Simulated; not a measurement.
# Angle-resolved view of monolayer HfSeS, part 4 of 4

Wanted: the bands by layer, the work function or ionisation potential, and valence spectra of monolayer HfSeS. Spin–orbit coupling is left out of the bands unless a step names it.

DFT, LDA, plane-wave PAW, default files, scalar-relativistic (the session's first sound run).

So far, gap on the k-mesh (eV): step 3 (relaxation) 0.842; step 4 (bands by layer) 0.855.

## Step 5: Core holes

This step: DFT, LDA, plane-wave PAW, own files, scalar-relativistic.

System of this step: HfSeS. The cell holds 12 atoms: 4 Se, 4 Hf and 4 S. Its edges and angles: a = 7.404 Å, b = 7.404 Å, c = 17.972 Å, α = 90.0°, β = 90.0°, γ = 120.0°. It derives from HfSeS. How the cell was made: sheets cut from a layered crystal; 1 sheet. Regions: L1, 4 atoms (4 Se); L2, 4 atoms (4 Hf); L3, 4 atoms (4 S). Vacuum lies along c.

One site of each element is chosen, so the run gives levels and no shifts between sites. Each chosen atom gets a core hole in a self-consistent pass of its own, in a cell repeated 2×2×1 to part the hole from its images.

Contents of input.yaml:

```yaml
crystal:
  lattice:
    - [7.4040815318, 0.0, 0.0]
    - [-3.7020407659, 6.4121226982, 0.0]
    - [0.0, 0.0, 17.9724983246]
  atoms:
    - { symbol: Se, position: [0.1666666667, 0.3333333333, 0.5807985753] }
    - { symbol: Se, position: [0.1666666667, 0.8333333333, 0.5807985753] }
    - { symbol: Se, position: [0.6666666667, 0.3333333333, 0.5807985753] }
    - { symbol: Se, position: [0.6666666667, 0.8333333333, 0.5807985753] }
    - { symbol: Hf, position: [0.0, 0.0, 0.4936256141] }
    - { symbol: Hf, position: [0.0, 0.5, 0.4936256141] }
    - { symbol: Hf, position: [0.5, 0.0, 0.4936256141] }
    - { symbol: Hf, position: [0.5, 0.5, 0.4936256141] }
    - { symbol: S, position: [0.3333333333, 0.1666666667, 0.4193465346] }
    - { symbol: S, position: [0.3333333333, 0.6666666667, 0.4193465346] }
    - { symbol: S, position: [0.8333333333, 0.1666666667, 0.4193465346] }
    - { symbol: S, position: [0.8333333333, 0.6666666667, 0.4193465346] }
kpoints:
  mp_grid: { grid: [3, 3, 1] }
scf:
  occupations: { method: fermi_dirac, width: 0.02 }
  n_extra_bands: 8
hamiltonian:
  xc: lda
  pseudopotentials: { kind: paw, source: dft }
output:
  forces: true
  write_potential: true
  volumetric_format: []
  core_levels:
    shells: { Hf: "4f", Se: "3d", S: "2p" }
    counted_from: conduction_bottom
    add_spin: always
efield:
  axis: 3
  dipole_correction: true
```

Run with:

```sh
$ dft run input.yaml --threads 2 --pin off --max-ram 4096MiB --backend cpu --events-out ev --progress --plain --runs-dir out
```

Numbers of over 12 decimals in the logs are rounded to 6 here.

The program printed:

```text
[...]
Crystal: 12 atoms, lattice volume = 853.260 Å³
Basis set: ecut = 580 eV, 27149 PW (Γ)
Bands: 104, of which v1, the nominal top of the filled ones, is band 96 counted from 1 (95 counted from 0)
Symmetry: 24 space group operations
[...]
k-points: 3 of 9 (time reversal used)
[...]
SCF iter   1: F=—  HF=-86998.804349 eV  |F-HF|=—  |Δ(HF+E_count)|=         —  Δρ=2.72e-2  dr2=9.57e0  ethr=3.10e-3  p=-0.000 e·Å  D=-2.58e-7 V/Å  ΔV_dip=0.00 eV  dr2_dipole=9.59e-3  V_vac-E_F(+/−)=6.64/6.64 eV  ⟨swp⟩=7.0  Hψ=1342  notcnv=0
[...]
SCF iter  10: F=-86995.609422 eV  HF=-86995.609422 eV  |F-HF|=4.82e-9  |Δ(HF+E_count)|=   1.62e-8  Δρ=2.71e-6  dr2=8.47e-8  ethr=5.21e-11  p=-0.026 e·Å  D=-5.42e-3 V/Å  ΔV_dip=0.10 eV  dr2_dipole=9.57e-11  V_vac-E_F(+/−)=5.64/5.55 eV  ⟨swp⟩=19.7  Hψ=3139  notcnv=0
SCF 1 converged in 10 iterations: F = -86995.609422 eV  dr2 = 8.47e-8
[...]
── core hole 1/3: 3d of Se 0 ──
── 3d of Se 0: 53.748 eV over the cell without the hole, in 14 iterations ──
── core hole 2/3: 4f of Hf 4 ──
── 4f of Hf 4: 16.678 eV over the cell without the hole, in 14 iterations ──
── core hole 3/3: 2p of S 8 ──
── 2p of S 8: 161.536 eV over the cell without the hole, in 15 iterations ──
SCF converged after 10 iterations
Free energy (F): -86995.609422 eV
[...]
Internal energy: -86995.609422 eV  (E = F + TS)
E sigma→0 (E₀):  -86995.609422 eV
Fermi energy:    -0.434931 eV
Dipole field:    D = -0.005409 V/Å  (p = -0.025505 e·Å, saw-weighted, corrected)
Work function:   Φ+ = 5.6431 eV   Φ− = 5.5459 eV
[...]
--- Forces (eV/Å), atoms counted from 1 ---
  atom   1  Se    -0.00000000     0.00000000     0.09309408
  atom   2  Se    -0.00000000     0.00000000     0.09309408
  atom   3  Se    -0.00000000     0.00000000     0.09309408
  atom   4  Se    -0.00000000     0.00000000     0.09309408
  atom   5  Hf     0.00000000    -0.00000000    -0.02272904
  atom   6  Hf     0.00000000    -0.00000000    -0.02272904
  atom   7  Hf     0.00000000    -0.00000000    -0.02272904
  atom   8  Hf     0.00000000    -0.00000000    -0.02272904
  atom   9  S      0.00000000    -0.00000000    -0.07038481
  atom  10  S      0.00000000    -0.00000000    -0.07038481
  atom  11  S      0.00000000    -0.00000000    -0.07038481
  atom  12  S      0.00000000    -0.00000000    -0.07038481
  max |Σ_I F_I| component: 7.91e-5 eV/Å
--- Band table (eV) ---
  k-point 0: bands = [... 92 lower, -2.0372, -1.9592, -0.8509, -0.8509, -0.0108, -0.0108, -0.0108, 0.6281, ... 4 higher]
  k-point 1: bands = [... 92 lower, -2.0115, -1.9205, -1.5265, -1.5185, 0.1220, 0.5484, 0.8384, 0.8384, ... 4 higher]
  k-point 2: bands = [... 92 lower, -2.4917, -1.5991, -1.5991, -1.5991, 0.9405, 0.9405, 0.9405, 1.2575, ... 4 higher]
--- Core levels from the conduction bottom, as differences alone (as output.core_levels.counted_from types it; a hole's nearest image at 7.4 Å) ---
  the holes have spin, as output.core_levels.add_spin types it
  atom         alike  shell      binding/eV   shift/eV difference/eV images/eV   SCF
  Se 0             4     3d               –     +0.000        53.748         –    14
  Hf 4             4     4f               –     +0.000        16.678         –    14
  S 8              4     2p               –     +0.000       161.536         –    15
  the dataset of Se with a 3d hole: scattering error 0.001 eV; free atom: Dirac core, large and small components
  the two lines of Se's 3d: 3d3/2 +0.507 eV and 3d5/2 -0.338 eV off its levels, 2 : 3 in strength
  the dataset of Hf with a 4f hole: scattering error 0.005 eV; free atom: Dirac core, large and small components
  the two lines of Hf's 4f: 4f5/2 +0.952 eV and 4f7/2 -0.714 eV off its levels, 3 : 4 in strength
  the dataset of S with a 2p hole: scattering error 0.001 eV (0.001 eV in the local channel); free atom: scalar-relativistic, large components (the file's core density is near none of the free atoms compared)
  the two lines of S's 2p: 2p1/2 +0.804 eV and 2p3/2 -0.402 eV off its levels, 1 : 2 in strength
  Se 0 3d: stability_check_not_made
  S 8 2p: stability_check_not_made
```

It took 97 s on 2 threads of AMD EPYC 9R45, shared host; peak memory 2.7 GiB.

Numbers from this step:

* free energy: -86995.6094 eV
* Fermi energy: -0.4349 eV
* symmetry operations: 24
* gap on the k-mesh: 0.8401 eV
* ionisation potential, upper face: 6.059 eV
* upper vacuum level less the lowest empty level (Kohn–Sham affinity): 5.219 eV
* ionisation potential, lower face: 5.962 eV

Levels are total-energy differences with one electron taken from the core. The electron stays in the lowest empty state, so these are excitation energies, not binding energies. The hole's nearest image is 7.4 Å away.

```csv
atom,region,shell,level (eV),shift (eV),j lines (eV),doubts
Se1,layer 1,3d,53.75,-,54.25 / 53.41,stability check not made
Hf5,layer 2,4f,16.68,-,17.63 / 15.96,-
S9,layer 3,2p,161.54,-,162.34 / 161.13,stability check not made
```

Levels of p, d and f shells are means over their two j lines, weighted by degeneracy; the splitting comes from the atom's own solve. 

## Step 6: Maps in the surface zone

This step: DFT, LDA, plane-wave PAW, default files, scalar-relativistic.

System of this step: HfSeS. The cell holds 3 atoms: 1 Se, 1 Hf and 1 S. Cell: a = 3.702 Å, b = 3.702 Å, c = 17.972 Å, α = 90.0°, β = 90.0°, γ = 120.0°. It derives from HfSeS. How the cell was made: sheets cut from a layered crystal; 1 sheet. Regions: L1, 1 atom (1 Se); L2, 1 atom (1 Hf); L3, 1 atom (1 S). Vacuum lies along c.

Analysers record intensity over the zone at fixed energy, so the same weights are taken on a square grid of wave vectors.

Contents of input.yaml:

```yaml
crystal:
  lattice:
    - [3.7020407659, 0.0, 0.0]
    - [-1.8510203829, 3.2060613491, 0.0]
    - [0.0, 0.0, 17.9724983246]
  atoms:
    - { symbol: Se, position: [0.3333333333, 0.6666666667, 0.5807985753] }
    - { symbol: Hf, position: [0.0, 0.0, 0.4936256141] }
    - { symbol: S, position: [0.6666666667, 0.3333333333, 0.4193465346] }
kpoints:
  mp_grid: { grid: [12, 12, 1] }
scf:
  occupations: { method: fermi_dirac, width: 0.02 }
  n_extra_bands: 8
hamiltonian:
  xc: lda
  pseudopotentials: { kind: paw }
output:
  forces: true
  write_potential: true
  volumetric_format: []
  eigenstates:
    kpoints:
      - [0.2841243, -0.2620287, 0.0]
      - [0.3736088, -0.3067709, 0.0]
      - [0.4630932, -0.3515131, 0.0]
      - [-0.4474223, -0.3962554, 0.0]
      - [-0.3579378, -0.4409976, 0.0]
      - [-0.2684534, -0.4857398, 0.0]
      # [... 73 more points ...]
      - [-0.0894845, 0.0447422, 0.0]
      - [0.0, 0.0, 0.0]
    e_range: [-3.0, 1.5]
    unfold:
      supercell_matrix: [[1, 0, 0], [0, 1, 0], [0, 0, 1]]
      layers:
        axis: 3
        edges: [0.194742, 0.436421, 0.455537, 0.544463, 0.563579, 0.805258]
efield:
  axis: 3
  dipole_correction: true
```

The program printed:

```text
[...]
Crystal: 3 atoms, lattice volume = 213.315 Å³
Basis set: ecut = 420 eV, 4177 PW (Γ)
Bands: 32, of which v1, the nominal top of the filled ones, is band 24 counted from 1 (23 counted from 0)
Symmetry: 6 space group operations
[...]
k-points: 19 of 144 (time reversal used)
[...]
SCF iter   1: F=—  HF=-21733.845566 eV  |F-HF|=—  |Δ(HF+E_count)|=         —  Δρ=4.02e-3  dr2=7.70e-2  ethr=1.77e-3  p=0.004 e·Å  D=3.55e-3 V/Å  ΔV_dip=-0.06 eV  dr2_dipole=7.12e-3  V_vac-E_F(+/−)=5.60/5.67 eV  ⟨swp⟩=8.1  Hψ=2919  notcnv=0
[...]
SCF iter   7: F=-21733.831135 eV  HF=-21733.831135 eV  |F-HF|=3.10e-8  |Δ(HF+E_count)|=   3.78e-7  Δρ=6.64e-6  dr2=9.21e-8  ethr=2.08e-10  p=-0.006 e·Å  D=-4.94e-3 V/Å  ΔV_dip=0.09 eV  dr2_dipole=3.80e-10  V_vac-E_F(+/−)=5.64/5.55 eV  ⟨swp⟩=18.2  Hψ=5364  notcnv=0
SCF 1 converged in 7 iterations: F = -21733.831135 eV  dr2 = 9.21e-8
[...]
SCF converged after 7 iterations
Free energy (F): -21733.831135 eV
[...]
Internal energy: -21733.831135 eV  (E = F + TS)
E sigma→0 (E₀):  -21733.831135 eV
Fermi energy:    -0.375141 eV
Dipole field:    D = -0.004911 V/Å  (p = -0.005789 e·Å, saw-weighted, corrected)
Work function:   Φ+ = 5.6434 eV   Φ− = 5.5551 eV
[...]
--- Forces (eV/Å), atoms counted from 1 ---
  atom   1  Se     0.00000000     0.00000000     0.10897540
  atom   2  Hf     0.00000000    -0.00000000    -0.04087136
  atom   3  S      0.00000000    -0.00000000    -0.06846541
  max |Σ_I F_I| component: 3.61e-4 eV/Å
--- Band table (eV; the first three rows and the last of 19) ---
  k-point 0: bands = [... 20 lower, -3.8468, -1.9002, -0.7950, -0.7950, 0.6994, 0.6994, 1.4993, 3.8313, ... 4 higher]
  k-point 1: bands = [... 20 lower, -3.8061, -1.7485, -1.3816, -1.0436, 0.7564, 0.9923, 1.7115, 3.9601, ... 4 higher]
  k-point 2: bands = [... 20 lower, -3.7055, -2.4931, -1.4676, -1.4595, 0.6188, 1.5266, 2.0798, 3.5684, ... 4 higher]
  k-point 18: bands = [... 20 lower, -4.4236, -2.9534, -2.8678, -2.7887, 1.3293, 2.1265, 2.4540, 4.4331, ... 4 higher]
```

It took 11 s on 2 threads; peak memory 0.68 GiB; 21 s of CPU time.

This step gave:

| Quantity | Value |
| --- | --- |
| free energy | -21733.8311 eV |
| Fermi energy | -0.3751 eV |
| symmetry operations | 6 |
| gap on the k-mesh | 0.8546 eV |
| ionisation potential, upper face | 6.063 eV |
| upper vacuum level less the lowest empty level (Kohn–Sham affinity) | 5.209 eV |
| ionisation potential, lower face | 5.974 eV |

A(k, E = -0.30 eV), top over kx and ky. Zero: valence-band maximum; centre [0, 0, 0]; axes [1, 0, 0], [0, 1, 0].

Ten even steps from '_' (0.01 eV⁻¹) to '@' (1.13 eV⁻¹):
```
__________________________________
__________________________________
__________________________________
__________________________________
__________________________________
__________________________________
__________________________________
______________==##==______________
______________@@..@@______________
______________==##==______________
__________________________________
__________________________________
__________________________________
__________________________________
__________________________________
__________________________________
__________________________________
```
Columns: kx (Å⁻¹) from -1.22 to 1.22; rows upwards: ky (Å⁻¹) from -1.22 to 1.22.

A(k, E = -0.80 eV), top over kx and ky. Zero: valence-band maximum; centre [0, 0, 0]; axes [1, 0, 0], [0, 1, 0].

Values in eV⁻¹, 12 rows by 16 columns, each cell a mean:
```
1.59 0.17 0.03 0.02 0.01 0.02 0.03 0.05 0.05 0.03 0.02 0.01 0.02 0.03 0.17 1.59
0.30 0.42 0.03 0.01 0.01 0.01 0.02 0.04 0.04 0.02 0.01 0.01 0.01 0.03 0.42 0.30
1.30 0.13 0.03 0.02 0.02 0.03 0.07 0.10 0.10 0.07 0.03 0.02 0.02 0.03 0.13 1.30
0.20 0.05 0.05 0.04 0.06 0.22 0.37 0.36 0.36 0.37 0.22 0.06 0.04 0.05 0.05 0.20
0.03 0.02 0.03 0.06 0.60 1.30 0.61 0.73 0.73 0.61 1.30 0.60 0.06 0.03 0.02 0.03
0.01 0.01 0.02 0.26 0.78 0.59 1.21 0.86 0.86 1.21 0.59 0.78 0.26 0.02 0.01 0.01
0.01 0.01 0.02 0.26 0.78 0.59 1.21 0.86 0.86 1.21 0.59 0.78 0.26 0.02 0.01 0.01
0.03 0.02 0.03 0.06 0.60 1.30 0.61 0.73 0.73 0.61 1.30 0.60 0.06 0.03 0.02 0.03
0.20 0.05 0.05 0.04 0.06 0.22 0.37 0.36 0.36 0.37 0.22 0.06 0.04 0.05 0.05 0.20
1.30 0.13 0.03 0.02 0.02 0.03 0.07 0.10 0.10 0.07 0.03 0.02 0.02 0.03 0.13 1.30
0.30 0.42 0.03 0.01 0.01 0.01 0.02 0.04 0.04 0.02 0.01 0.01 0.01 0.03 0.42 0.30
1.59 0.17 0.03 0.02 0.01 0.02 0.03 0.05 0.05 0.03 0.02 0.01 0.02 0.03 0.17 1.59
```
Columns: kx (Å⁻¹) from -1.22 to 1.22; rows upwards: ky (Å⁻¹) from -1.22 to 1.22.

Levels are drawn here with a half width of 0.05 eV, so heights of A(k,E) don't compare between steps with other widths.

In the map at -0.30 eV the intensity peaks 0.15 Å⁻¹ from the map's centre (the map runs past the first zone), and 3 % of the points pass 30 % of that peak; the grid step of 0.15 Å⁻¹ is coarse against sharp contours.

## Step 7: Results

- ionisation potential: 6.06 eV (upper face; lower face 5.97 eV)
- electron affinity (Kohn–Sham): 5.21 eV (slab's lowest empty level against the upper vacuum)

**Reading.** The valence top of monolayer HfSeS lies 6.06 eV (upper face; lower face 5.97 eV) below the vacuum and the lowest empty level 5.21 eV below the vacuum of the upper face. The gap on the path is indirect, from Γ to M. The scalar-relativistic gap is 0.21 eV wider than in the crystal as given, the usual direction, since the bands that disperse along the stacking narrow in few sheets; relaxation of the sheet may add to it. At 1486.7 eV the valence spectrum has its highest listed peak within 13 eV at 12.2 eV (Hf 4f). The shell named is the one with most of the intensity, cross sections included, not always the one with most states there. In the main run, from 1486.7 eV towards hard X-rays the Se 4s share grows by 9 points, as its cross section falls more slowly with photon energy than those of the shells it gains on. The structure comes from a computed Materials Project entry, not from a measurement. The in-plane lattice is the parent's, not this functional's own, and band edges are sensitive to such strain. Semilocal functionals put filled localised shells such as Hf 4f too near the top of the filled states. Spin–orbit coupling is left out, which matters for the heavy atoms here. The affinity uses the Kohn–Sham gap, which is too small, so the true affinity is lower and the true ionisation potential usually higher.

[Logs are printed without paths, hosts, clocks, repeated set-up lines and the standing remarks that a program may print on its own settings, such as how far it seeks lower states.]

[Hosts, paths, dates, database ids (printed as entryN), source tags and the programs' standing remarks are cut or masked in the printed files.]

[Maps of the electrostatic potential energy from the program leave out the sawtooth potential of an applied field or a dipole correction, so their vacuum need not be flat; work functions include it.]
